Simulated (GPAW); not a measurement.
Computed O K edges (GPAW, LDA (with +U on some cations), excited-electron core hole (neutral cell), supercells with 5.5 to 7.0 Å between holes, Gaussian full width 0.9 eV up to 4 eV, rising linearly to 3.5 eV at 25 eV, without spin-orbit coupling) of these absorbers are given in random order:
A. Ti2MnO4 (Fd-3m): 1 Mn at 2.04 Å and 3 Ti at 2.07 Å (distorted tetrahedral, site symmetry 3m)
B. IrO2 (P4_2/mnm): 1 Ir at 1.96 Å and 2 Ir at 2.00 Å (distorted trigonal planar, site symmetry m2m)
C. Bi2TeO2 (C2): 4 Bi at 2.34 Å (tetrahedral, site symmetry 2)

Energy from 525.1 eV of photon energy (total-energy differences, less 8.8 eV, the free-atom term for the hole's spin; none where the hole was spin-polarised); mean of 1 over the first 20 eV. In the free atom LDA prices this hole about 4 eV below PBE, which is itself good to a few eV.

| E (eV) | spectrum 1 | spectrum 2 | spectrum 3 |
| --- | --- | --- | --- |
| -2.0 | 0.00 | 0.00 | 0.00 |
| -1.0 | 0.00 | 0.00 | 0.00 |
| 0.0 | 0.00 | 0.49 | 0.02 |
| 1.0 | 0.30 | 2.65 | 0.34 |
| 2.0 | 1.42 | 2.12 | 1.46 |
| 3.0 | 1.05 | 1.82 | 2.57 |
| 4.0 | 2.50 | 1.12 | 1.93 |
| 5.0 | 0.91 | 0.32 | 0.46 |
| 6.0 | 0.78 | 0.30 | 0.22 |
| 7.0 | 0.92 | 0.41 | 0.42 |
| 8.0 | 0.86 | 0.86 | 1.03 |
| 9.0 | 1.12 | 0.98 | 1.78 |
| 10.0 | 1.63 | 0.82 | 1.67 |
| 11.0 | 1.63 | 0.71 | 1.39 |
| 12.0 | 1.03 | 0.66 | 1.18 |
| 13.0 | 0.75 | 0.94 | 1.20 |
| 14.0 | 0.72 | 1.34 | 1.08 |
| 15.0 | 0.83 | 1.19 | 0.80 |
| 16.0 | 0.88 | 0.86 | 0.58 |
| 17.0 | 0.79 | 0.74 | 0.47 |
| 18.0 | 0.66 | 0.69 | 0.43 |
| 19.0 | 0.52 | 0.65 | 0.42 |
| 20.0 | 0.43 | 0.69 | 0.47 |
| 21.0 | 0.45 | 0.79 | 0.58 |
| 22.0 | 0.57 | 0.92 | 0.67 |
| 23.0 | 0.73 | 1.04 | 0.68 |
| 24.0 | 0.82 | 1.11 | 0.65 |
| 25.0 | 0.87 | 1.10 | 0.66 |
| 26.0 | 0.90 | 1.05 | 0.70 |
| 27.0 | 0.93 | 1.00 | 0.72 |
| 28.0 | 0.96 | 0.98 | 0.70 |
| 29.0 | 1.04 | 0.95 | 0.71 |
| 30.0 | 1.16 | 0.88 | 0.74 |
| 31.0 | 1.27 | 0.80 | 0.81 |

Question: Which spectrum belongs to which crystal?

Spectrum 1 is A (rising edge 526.4 eV, maxima 0.9 eV (1.45), 2.9 eV (2.59) and 9.2 eV (1.84) above its zero). Spectrum 2 is C (rising edge 525.2 eV, maxima 1.3 eV (2.95) and 14.2 eV (1.36) above its zero). Spectrum 3 is B (rising edge 526.6 eV, maxima 2.7 eV (2.84) and 8.6 eV (1.84) above its zero). After the best relative shift (up to 4 eV allowed) the most alike pair, IrO2 (P4_2/mnm) and Ti2MnO4 (Fd-3m), differs by 31 % r.m.s., the least alike, Bi2TeO2 (C2) and IrO2 (P4_2/mnm), by 45 %. Between 0 and 20 eV on the axis shown, these two part most near 1.2 eV, where Bi2TeO2 (C2) is higher by 2.5. The rising edges span 1.4 eV, lowest for Bi2TeO2 (C2).

The hole lies in one spin channel, while the script sums the empty states of both and takes the lower zero; where the two channels are split, this blurs and shifts the curve. The spins start antiferromagnetically in a simple order, which needn't be the measured one; gap and edge can depend on it. Lifetime broadening is put in by hand, and intensities beyond about 20 eV depend on it. Meshes are coarse enough for small ripples in Ti2MnO4 (Fd-3m), IrO2 (P4_2/mnm) and Bi2TeO2 (C2). No gap over 0.35 eV is found on the unit cell's mesh (right for a metal, a fault of the functional for a small-gap or correlated insulator) in Ti2MnO4 (Fd-3m), IrO2 (P4_2/mnm) and Bi2TeO2 (C2). Some cells keep the holes under 6.5 Å apart, so shapes are probably not fully converged. The structures are entries of the Crystallography Open Database and the Materials Project (computed), used as given.

Measured cost of this study's runs, whether or not they are used above (GPAW, cutoff 500 eV), on shared hosts:

| run | level | formula | atoms | k-mesh | spectrum's k-mesh | empty bands | core hole | hardware | runs | wall time |
| --- | --- | --- | --- | --- | --- | --- | --- | --- | --- | --- |
| SCF | LDA | Bi2TeO2 | 5 | 7×7×4 | – | – | – | 4 MPI ranks of Arm Neoverse V2 | 1 | 30 s |
| SCF | LDA | Bi2TeO2 | 20 | 3×2×2 | – | – | – | 4 MPI ranks of Arm Neoverse V2 | 1 | 77 s |
| core-level spectrum | LDA | Bi2TeO2 | 20 | 3×2×2 | 3×3×3 | 243 | XCH | 4 MPI ranks of Arm Neoverse V2 | 1 | 9.6 min |
| SCF | LDA | IrO2 | 6 | 6×6×8 | – | – | – | 4 MPI ranks of Intel Xeon 6975P-C (Granite Rapids) | 1 | 12 s |
| SCF | LDA | IrO2 | 12 | 5×5×5 | – | – | – | 4 MPI ranks of Intel Xeon 6975P-C (Granite Rapids) | 1 | 37 s |
| core-level spectrum | LDA | IrO2 | 12 | 5×5×5 | 6×6×6 | 99 | XCH | 4 MPI ranks of Intel Xeon 6975P-C (Granite Rapids) | 1 | 2.2 min |
| SCF | LDA+U, spin-polarised | Ti2MnO4 | 14 | 3×3×3 | – | – | – | 4 MPI ranks of Arm Neoverse V2 | 2 | 45 to 48 s each |
| core-level spectrum | LDA+U, spin-polarised | Ti2MnO4 | 14 | 3×3×3 | 4×4×4 | 129 | XCH | 4 MPI ranks of Arm Neoverse V2 | 1 | 3.6 min |

[Hosts, paths, dates, database ids (printed as entryN), source tags and the programs' standing remarks are cut or masked in the printed files.]
